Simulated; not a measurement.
# Which settings matter for the resistivity of SrBi3 (Pm-3m)

Wanted: the sensitivity of the electron–phonon results for SrBi3 (Pm-3m) to each numerical setting, wrong inputs included.

Method: DFT PBEsol, scalar-relativistic, plane waves, PAW.

The experiments to compare with:

For SrBi3 (single crystal grown from Bi self-flux), “Spin-orbit coupling enhanced superconductivity in Bi-rich compounds ABi3 (A=Sr and Ba)” (2015, arxiv:1510.05719) gives, by heat capacity: Sommerfeld coefficient γ (electronic specific heat coefficient from fit of Cp/T) 10.249 mJ/(mol K²).

**1. The structure**

The structure is cubic, space group Pm-3m (No. 221). Conventional cell: a = 5.052 Å, b = 5.052 Å, c = 5.052 Å, α = 90.00°, β = 90.00°, γ = 90.00°. Nearest to Sr lie 12 Bi at 3.57 Å. Nearest to Bi lie 8 Bi at 3.57 Å and 4 Sr at 3.57 Å. Farther neighbours are not listed.

**2. Relaxation**

The structure is brought to rest under this functional.

input.yaml reads:

```yaml
crystal:
  lattice:
    - [5.05221907, 0.0, 0.0]
    - [0.0, 5.05221907, 0.0]
    - [0.0, 0.0, 5.05221907]
  atoms:
    - { symbol: Sr, position: [0.0, 0.0, 0.0] }
    - { symbol: Bi, position: [0.5, 0.5, 0.0] }
    - { symbol: Bi, position: [0.5, 0.0, 0.5] }
    - { symbol: Bi, position: [0.0, 0.5, 0.5] }
kpoints:
  mp_grid: { grid: [6, 6, 6] }
hamiltonian:
  xc: pbesol
scf:
  occupations: { method: gaussian, width: 0.1 }
output:
  forces: true
  stress: true
  eigenvalues: true
relax:
  adjacent_minimum: "off"
  f_tol: 0.005
  max_steps: 80
  cell: { stress_tol: 0.05 }
```

The run is started by

```
$ dft run input.yaml --threads 8 --pin off --max-ram 16384MiB --backend cpu --events-out ev --progress --plain --runs-dir out
```

Numbers of over 12 decimals in the logs are rounded to 6 here.

What it wrote:

```text
[the first part of the log is left out]
  E_aug_tail   = -0.001385  (compensation charges beyond the density's cutoff)
  E_ewald      = -5070.281837
  E_core_change = 0.403604  (= ΣΔE_core)
  E_smearing   = -0.010351  (= −TS)
  E_closure    = 0.000000  (closes the sum)
  Σ components = -40220.221663   (vs F -40220.221663, Δ=0.00e0)
--- Forces (eV/Å), atoms counted from 1 ---
  atom   1  Sr     0.00000000     0.00000000    -0.00000000
  atom   2  Bi    -0.00000000    -0.00000000    -0.00000000
  atom   3  Bi     0.00000000    -0.00000000    -0.00000000
  atom   4  Bi     0.00000000    -0.00000000     0.00000000
  max |Σ_I F_I| component: 3.77e-29 eV/Å
--- Stress (GPa, compression-positive) ---
       -0.024768       0.000000      -0.000000
        0.000000      -0.024768       0.000000
       -0.000000       0.000000      -0.024768
  P = ⅓ Tr σ = -0.0248 GPa (-0.248 kbar)
--- Band table (eV; the first three rows and the last of 20) ---
  k-point 0: bands = ["-24.3482", "-11.6111", "-11.6111", "-11.6111", "-11.6047", "-11.5036", "-11.5036", "-11.4789", "-11.4789", "-11.4751", "-11.4751", "-11.4751", "-11.3949", "-11.3949", "-11.3949", "-11.3815", "-6.4385", "-6.4385", "-6.4385", "-1.6336", "1.6817", "1.6817", "7.6708", "7.6708", "7.6708", "11.5963", "11.5963", "11.5963", "12.6343", "13.2099", "13.2099", "13.8805", "13.8805"]
  k-point 1: bands = ["-24.3480", "-11.6096", "-11.5976", "-11.5976", "-11.5975", "-11.5033", "-11.4963", "-11.4854", "-11.4785", "-11.4767", "-11.4762", "-11.4762", "-11.4095", "-11.4095", "-11.3949", "-11.3882", "-6.4544", "-6.4344", "-6.4344", "-1.4759", "1.3726", "1.7107", "7.7764", "7.7764", "7.9473", "10.6678", "11.1177", "11.1177", "12.7405", "13.2566", "13.7336", "13.7336", "13.7781"]
  k-point 2: bands = ["-24.3475", "-11.6064", "-11.5795", "-11.5606", "-11.5606", "-11.5073", "-11.4975", "-11.4813", "-11.4799", "-11.4799", "-11.4799", "-11.4744", "-11.4473", "-11.4473", "-11.4056", "-11.3949", "-6.4855", "-6.4261", "-6.4261", "-1.0433", "0.6710", "1.7710", "8.0289", "8.0289", "8.6388", "9.7281", "10.4366", "10.4366", "11.4801", "13.1936", "13.1936", "14.0413", "14.2057"]
  k-point 19: bands = ["-24.3462", "-11.5649", "-11.5649", "-11.5649", "-11.5381", "-11.5381", "-11.5381", "-11.5296", "-11.4835", "-11.4835", "-11.4835", "-11.4573", "-11.4573", "-11.3942", "-11.3942", "-11.3942", "-6.4668", "-6.4668", "-6.4668", "0.5404", "0.5404", "0.5404", "5.9802", "7.3862", "7.3862", "7.3862", "12.5574", "14.6651", "14.6651", "14.6651", "14.7361", "14.7361", "15.1592"]
--- Relaxed structure (3 steps of the walk, 3 accepted, 1 SCFs on fresh bases) ---
  F+E_penalty+E_count = -40220.22166264 eV   max|allowed force component| = 3.132e-29 eV/Å   (the final SCF, on the basis selected at the relaxed cell)
  cell:  # Å, volume = 123.7754 Å³
    - [4.983618, 0, 0]
    - [0, 4.983618, 0]
    - [0, 0, 4.983618]
  atoms:
    - { symbol: Sr, position: [0, 0, 0] }
    - { symbol: Bi, position: [0.5, 0.5, 0] }
    - { symbol: Bi, position: [0.5, 0, 0.5] }
    - { symbol: Bi, position: [0, 0.5, 0.5] }
```

Elapsed: 2.5 s, on 8 threads of Arm Neoverse V2, shared host; peak memory 0.56 GiB; 17 s of CPU time.

The steps of the relaxation:

```
step  energy less that of the first step (eV)  largest force component (eV/Å)  pressure (GPa)  volume (Å³)
   1                                   0.0000                          0.0000           -1.79       128.96
   2                                  -0.0303                          0.0000            0.37       122.77
   3                                  -0.0312                          0.0000           -0.03       123.78
   4                                  -0.0305                          0.0000           -0.02       123.78
```

The log counts 1 steps on a newly chosen plane-wave basis, not all of them marked here; energy and pressure can jump at such steps.

```
conventional cell, symmetrised  before  after  change
                         a (Å)   5.052  4.984  -1.4 %
                         b (Å)   5.052  4.984  -1.4 %
                         c (Å)   5.052  4.984  -1.4 %
              volume (Å³/atom)   32.24  30.94  -4.0 %
```

The relaxed structure:

```xyz
4
Lattice="4.9836 0.0000 0.0000 0.0000 4.9836 0.0000 0.0000 0.0000 4.9836" Properties=species:S:1:pos:R:3 pbc="T T T"
Sr    0.0000    0.0000    0.0000
Bi    2.4918    2.4918    0.0000
Bi    2.4918    0.0000    2.4918
Bi    0.0000    2.4918    2.4918
```

Numbers from this step:

| Quantity | Value |
| --- | --- |
| pressure | -0.02477 GPa |
| volume per atom | 30.94 Å³ |
| metallic on mesh | yes |
| gap on the k-mesh | 0 eV |

The largest force is now zero by symmetry and the largest stress component 0.025 GPa, small enough for phonons.

**3. Resistivity: k mesh 6×6×6**

The k mesh carries the ground state and the response; it alone departs from the middle rung (q 2×2×2, k 4×4×4, scattering 8×8×8, Methfessel–Paxton 0.2 eV or Gaussian 0.15 eV for a magnet, default cutoff).

input.yaml reads:

```yaml
crystal:
  lattice:
    - [4.9836177646, 0.0, 0.0]
    - [0.0, 4.9836177646, 0.0]
    - [0.0, 0.0, 4.9836177646]
  atoms:
    - { symbol: Sr, position: [0.0, 0.0, 0.0] }
    - { symbol: Bi, position: [0.5, 0.5, 0.0] }
    - { symbol: Bi, position: [0.5, 0.0, 0.5] }
    - { symbol: Bi, position: [0.0, 0.5, 0.5] }
kpoints:
  mp_grid: { grid: [6, 6, 6] }
hamiltonian:
  xc: pbesol
scf:
  occupations: { method: methfessel_paxton, width: 0.2 }
output:
  eigenvalues: true
phonons:
  method: dfpt
  qmesh: [2, 2, 2]
  temperatures: { t_max: 1000, t_step: 50 }
  qpath:
    path:
      - [[0.0, 0.0, 0.0], [0.0, 0.5, 0.0], [0.5, 0.5, 0.0], [0.0, 0.0, 0.0], [0.5, 0.5, 0.5], [0.0, 0.5, 0.0]]
      - [[0.5, 0.5, 0.5], [0.5, 0.5, 0.0]]
    npoints: 10
  electrical_resistivity:
    mesh: [8, 8, 8]
    temperatures: [20.0, 50.0, 80.0, 100.0, 150.0, 200.0, 273.0, 300.0, 400.0, 500.0, 600.0, 800.0]
  superconductivity: { mesh: [8, 8, 8], eliashberg_equations: false }
  electron_occupations: "off"
```

What it wrote:

```text
[the first part of the log is left out]
  E_hartree    = 1520.304119
  E_xc         = -623.800483
  E_vxc        = -595.844965  (∫ρ·V_xc dr)
  E_paw        = -34172.911413  (= ΣΔE_a)
  E_vpaw       = -902.997631  (= ΣTr[D̂ρ^β])
  E_aug_tail   = -0.001385  (compensation charges beyond the density's cutoff)
  E_ewald      = -5070.281837
  E_core_change = 0.403604  (= ΣΔE_core)
  E_smearing   = 0.000540  (= −TS)
  E_closure    = 0.000000  (closes the sum)
  Σ components = -40220.216940   (vs F -40220.216940, Δ=0.00e0)
--- Band table (eV; the first three rows and the last of 20) ---
  k-point 0: bands = ["-24.3484", "-11.6115", "-11.6115", "-11.6115", "-11.6052", "-11.5037", "-11.5037", "-11.4793", "-11.4793", "-11.4753", "-11.4753", "-11.4753", "-11.3953", "-11.3953", "-11.3953", "-11.3816", "-6.4386", "-6.4386", "-6.4386", "-1.6338", "1.6815", "1.6815", "7.6707", "7.6707", "7.6707", "11.5964", "11.5964", "11.5964", "12.6342", "13.2101", "13.2101", "13.8806", "13.8806"]
  k-point 1: bands = ["-24.3481", "-11.6099", "-11.5980", "-11.5980", "-11.5980", "-11.5034", "-11.4965", "-11.4858", "-11.4789", "-11.4768", "-11.4764", "-11.4764", "-11.4099", "-11.4099", "-11.3953", "-11.3883", "-6.4545", "-6.4345", "-6.4345", "-1.4761", "1.3724", "1.7105", "7.7762", "7.7762", "7.9471", "10.6679", "11.1177", "11.1177", "12.7404", "13.2565", "13.7334", "13.7334", "13.7780"]
  k-point 2: bands = ["-24.3477", "-11.6067", "-11.5799", "-11.5610", "-11.5610", "-11.5077", "-11.4977", "-11.4817", "-11.4801", "-11.4801", "-11.4800", "-11.4746", "-11.4477", "-11.4477", "-11.4057", "-11.3953", "-6.4856", "-6.4262", "-6.4262", "-1.0435", "0.6708", "1.7708", "8.0287", "8.0287", "8.6388", "9.7282", "10.4367", "10.4367", "11.4798", "13.1934", "13.1934", "14.0414", "14.2058"]
  k-point 19: bands = ["-24.3463", "-11.5653", "-11.5653", "-11.5653", "-11.5384", "-11.5384", "-11.5384", "-11.5298", "-11.4839", "-11.4839", "-11.4839", "-11.4575", "-11.4575", "-11.3944", "-11.3944", "-11.3944", "-6.4669", "-6.4669", "-6.4669", "0.5402", "0.5402", "0.5402", "5.9796", "7.3863", "7.3863", "7.3863", "12.5575", "14.6651", "14.6651", "14.6651", "14.7357", "14.7357", "15.1592"]
--- Phonons (Γ-DFPT): 3 representative perturbations + reference (Σ response iterations 12) ---
  ASR residual: 7.718e-5 → 0.000e0 eV/Å²; symmetrization residual: 4.768e-8 eV/Å²
  ASR residual per site (eV/Å²): 5.81e-5 7.72e-5 7.72e-5 7.72e-5
  Γ frequencies (cm⁻¹): 0.00 0.00 0.00 61.54 61.54 61.54 69.08 69.08 69.08 120.20 120.20 120.20
--- Phonons (arbitrary-q DFPT): 4 irreducible q on the 2×2×2 mesh ---
  q = [0.0000, 0.0000, 0.0000] (star 1, of the zone-centre solve; hermiticity 2.58e-8, symmetrization 5.25e-12): -0.00 -0.00 0.00 61.54 61.54 61.54 69.08 69.08 69.08 120.20 120.20 120.20
  q = [0.0000, 0.0000, -0.5000] (star 3, 7 solved perturbations in 400 linear systems a pass and spin channel, the states on 64 of 216 k-point pairs; hermiticity 9.25e-8, symmetrization 2.12e-12): 35.78 35.78 46.46 46.46 51.86 72.14 72.14 72.28 73.45 98.36 110.38 110.38
  q = [0.0000, -0.5000, -0.5000] (star 3, 7 solved perturbations in 400 linear systems a pass and spin channel, the states on 64 of 216 k-point pairs; hermiticity 6.37e-8, symmetrization 5.93e-13): -8.67 42.19 45.05 45.05 58.79 63.19 63.19 65.71 65.95 88.53 114.00 114.00
  q = [-0.5000, -0.5000, -0.5000] (star 1, 3 solved perturbations in 144 linear systems a pass and spin channel, the states on 64 of 216 k-point pairs; hermiticity 6.40e-8, symmetrization 2.35e-12): 31.96 31.96 35.92 35.92 35.92 60.72 60.72 60.72 81.54 120.04 120.04 120.04
  sum rule: each row above includes the acoustic sum rule's correction from the zone centre's row sums; it moved no ω² by more than (0.42 cm⁻¹)²
  mesh force constants: q→R imaginary residual 2.18e-17; ASR residual 7.718e-5 → 0.000e0 eV/Å²; symmetrization residual 3.553e-15 eV/Å²
  interpolated dispersion: 62 rows × 12 modes
  density of states and harmonic sums: on the 14×14×14 q-mesh, interpolated from the force constants of a 2×2×2 supercell (no non-analytic term)
  largest difference from the sums on the solved wave vectors: F 2.44e-1 eV, S 3.07e-4 and C_V 6.39e-5 eV/K
  zero-point energy: 0.049582 eV/cell   skipped modes (ω ≤ 0): 6, of them read as no rigid motion or as one in doubt: 3 (7.653e-3 modes/cell left out, lowest -8.67 cm⁻¹)   left out of the sums: 7.29e-4 of the cell's modes: C_V's classical limit lies that fraction below 3 k_B per atom; for a crystal, a wire or a layer, F and S can be off by more, and a phonons.interpolated_qmesh denser along its periods is the remedy for the sampling
Error: electrical resistivity: the mode of lowest frequency at the wavevector [0.0000, -0.5000, -0.5000] is imaginary, -8.67 cm⁻¹ (written negative): the force constants describe an unstable lattice; relax the structure, enlarge phonons.supercell (under dfpt, kpoints.mp_grid), or, with a block electrical_resistivity or superconductivity, name a file of force constants under which the crystal is stable (phonons.electron_phonon_force_constants)
The harmonic force constants that this run solved are whole in <dir>
```

Elapsed: 73 s, on 8 threads; peak memory 1.2 GiB.

The run ended with an error.

The program's message: “electrical resistivity: the mode of lowest frequency at the wavevector [0.0000, -0.5000, -0.5000] is imaginary, -8.67 cm⁻¹ (written negative): the force constants describe an unstable lattice; relax t …”

The run stops because a mode is imaginary on the scattering mesh, where no scattering rate is defined; denser k meshes, other smearings and, between solved wavevectors, finer q meshes show whether the instability is real.

**4. Resistivity: k mesh 2×2×2**

The k mesh carries the ground state and the response; it alone departs from the middle rung (q 2×2×2, k 4×4×4, scattering 8×8×8, Methfessel–Paxton 0.2 eV or Gaussian 0.15 eV for a magnet, default cutoff).

Edit input.yaml of step 3 so:

```diff
@@ -11,3 +11,3 @@
 kpoints:
-  mp_grid: { grid: [6, 6, 6] }
+  mp_grid: { grid: [2, 2, 2] }
 hamiltonian:
```

What it wrote:

```text
[the first part of the log is left out]
  E_hartree    = 1520.230322
  E_xc         = -623.436324
  E_vxc        = -595.412385  (∫ρ·V_xc dr)
  E_paw        = -34173.508798  (= ΣΔE_a)
  E_vpaw       = -903.794456  (= ΣTr[D̂ρ^β])
  E_aug_tail   = -0.001387  (compensation charges beyond the density's cutoff)
  E_ewald      = -5070.281837
  E_core_change = 0.403604  (= ΣΔE_core)
  E_smearing   = -0.025792  (= −TS)
  E_closure    = 0.000000  (closes the sum)
  Σ components = -40219.869985   (vs F -40219.869985, Δ=0.00e0)
--- Band table (eV) ---
  k-point 0: bands = ["-24.3001", "-11.6579", "-11.6386", "-11.6386", "-11.6386", "-11.5316", "-11.5316", "-11.4890", "-11.4890", "-11.4622", "-11.4622", "-11.4622", "-11.4235", "-11.4235", "-11.4235", "-11.3691", "-6.3876", "-6.3876", "-6.3876", "-1.6532", "1.6718", "1.6718", "7.6422", "7.6422", "7.6422", "11.6263", "11.6263", "11.6263", "12.6220", "13.2693", "13.2693", "13.9254", "13.9254"]
  k-point 1: bands = ["-24.2992", "-11.6337", "-11.6180", "-11.5700", "-11.5381", "-11.5381", "-11.5311", "-11.5311", "-11.5301", "-11.4864", "-11.4670", "-11.4641", "-11.4641", "-11.4492", "-11.4235", "-11.4070", "-6.4506", "-6.3711", "-6.3711", "-0.6519", "0.1239", "1.7902", "8.1655", "8.1655", "9.2693", "9.4360", "10.1517", "10.1517", "10.5322", "12.9127", "12.9127", "14.1567", "14.6942"]
  k-point 2: bands = ["-24.2985", "-11.5915", "-11.5915", "-11.5724", "-11.5564", "-11.5355", "-11.5355", "-11.5310", "-11.5310", "-11.5054", "-11.4995", "-11.4672", "-11.4438", "-11.4422", "-11.4231", "-11.4231", "-6.4300", "-6.4300", "-6.3568", "0.1974", "0.4704", "0.4704", "6.6363", "8.4103", "9.5818", "9.5818", "10.0990", "10.1937", "10.1937", "13.5675", "14.1363", "14.4946", "15.0757"]
  k-point 3: bands = ["-24.2980", "-11.6061", "-11.6061", "-11.6061", "-11.5520", "-11.5520", "-11.5520", "-11.5227", "-11.5227", "-11.5227", "-11.5151", "-11.4429", "-11.4429", "-11.3966", "-11.3966", "-11.3966", "-6.4158", "-6.4158", "-6.4158", "0.5250", "0.5250", "0.5250", "5.8624", "7.4159", "7.4159", "7.4159", "12.6126", "14.6522", "14.6522", "14.6993", "14.6993", "14.6993", "15.2077"]
--- Phonons (Γ-DFPT): 3 representative perturbations + reference (Σ response iterations 19) ---
  ASR residual: 2.573e-5 → 0.000e0 eV/Å²; symmetrization residual: 1.102e-7 eV/Å²
  ASR residual per site (eV/Å²): 7.80e-6 2.57e-5 2.57e-5 2.57e-5
  Γ frequencies (cm⁻¹): 0.00 0.00 0.00 56.70 56.70 56.70 78.89 78.89 78.89 130.49 130.49 130.49
--- Phonons (arbitrary-q DFPT): 4 irreducible q on the 2×2×2 mesh ---
  q = [0.0000, 0.0000, 0.0000] (star 1, of the zone-centre solve; hermiticity 5.55e-8, symmetrization 6.52e-12): -0.00 0.00 0.00 56.70 56.70 56.70 78.89 78.89 78.89 130.49 130.49 130.49
  q = [0.0000, 0.0000, -0.5000] (star 3, 7 solved perturbations in 28 linear systems a pass and spin channel, the states on 6 of 8 k-point pairs; hermiticity 1.11e-11, symmetrization 1.66e-12): -144.47 -144.47 -110.51 -38.66 -35.05 -35.05 24.44 24.44 61.89 99.07 108.69 108.69
  q = [0.0000, -0.5000, -0.5000] (star 3, 7 solved perturbations in 28 linear systems a pass and spin channel, the states on 6 of 8 k-point pairs; hermiticity 1.09e-8, symmetrization 3.11e-13): -125.48 -88.68 -88.68 -83.92 -75.09 -34.24 -15.54 -15.54 43.94 93.10 106.90 106.90
  q = [-0.5000, -0.5000, -0.5000] (star 1, 3 solved perturbations in 12 linear systems a pass and spin channel, the states on 4 of 8 k-point pairs; hermiticity 7.64e-8, symmetrization 8.44e-12): -36.55 -36.55 -36.55 41.70 41.70 41.70 63.20 63.20 65.79 115.79 115.79 115.79
  sum rule: each row above includes the acoustic sum rule's correction from the zone centre's row sums; it moved no ω² by more than (0.18 cm⁻¹)²
  mesh force constants: q→R imaginary residual 1.42e-17; ASR residual 2.573e-5 → 0.000e0 eV/Å²; symmetrization residual 7.994e-15 eV/Å²
  interpolated dispersion: 62 rows × 12 modes
  density of states and harmonic sums: on the 14×14×14 q-mesh, interpolated from the force constants of a 2×2×2 supercell (no non-analytic term)
  largest difference from the sums on the solved wave vectors: F 1.67e-1 eV, S 1.78e-4 and C_V 3.44e-5 eV/K
  zero-point energy: 0.026154 eV/cell   skipped modes (ω ≤ 0): 687, of them read as no rigid motion or as one in doubt: 684 (5.869e0 modes/cell left out, lowest -144.47 cm⁻¹)   left out of the sums: 4.89e-1 of the cell's modes: C_V's classical limit lies that fraction below 3 k_B per atom; for a crystal, a wire or a layer, F and S can be off by more, and a phonons.interpolated_qmesh denser along its periods is the remedy for the sampling
Error: electrical resistivity: the mode of lowest frequency at the wavevector [0.0000, 0.0000, -0.5000] is imaginary, -144.47 cm⁻¹ (written negative): the force constants describe an unstable lattice; relax the structure, enlarge phonons.supercell (under dfpt, kpoints.mp_grid), or, with a block electrical_resistivity or superconductivity, name a file of force constants under which the crystal is stable (phonons.electron_phonon_force_constants)
The harmonic force constants that this run solved are whole in <dir>
```

It took 13 s on 8 threads; peak memory 1.2 GiB.

The run ended with an error.

The program's message: “electrical resistivity: the mode of lowest frequency at the wavevector [0.0000, 0.0000, -0.5000] is imaginary, -144.47 cm⁻¹ (written negative): the force constants describe an unstable lattice; relax …”

The run stops because a mode is imaginary on the scattering mesh, where no scattering rate is defined; denser k meshes, other smearings and, between solved wavevectors, finer q meshes show whether the instability is real.

(Part 1 of 7 ends here.)

[Logs are printed without paths, hosts, clocks, repeated set-up lines and the standing remarks that a program may print on its own settings, such as how far it seeks lower states.]

[Hosts, paths, dates, database ids (printed as entryN), source tags and the programs' standing remarks are cut or masked in the printed files.]
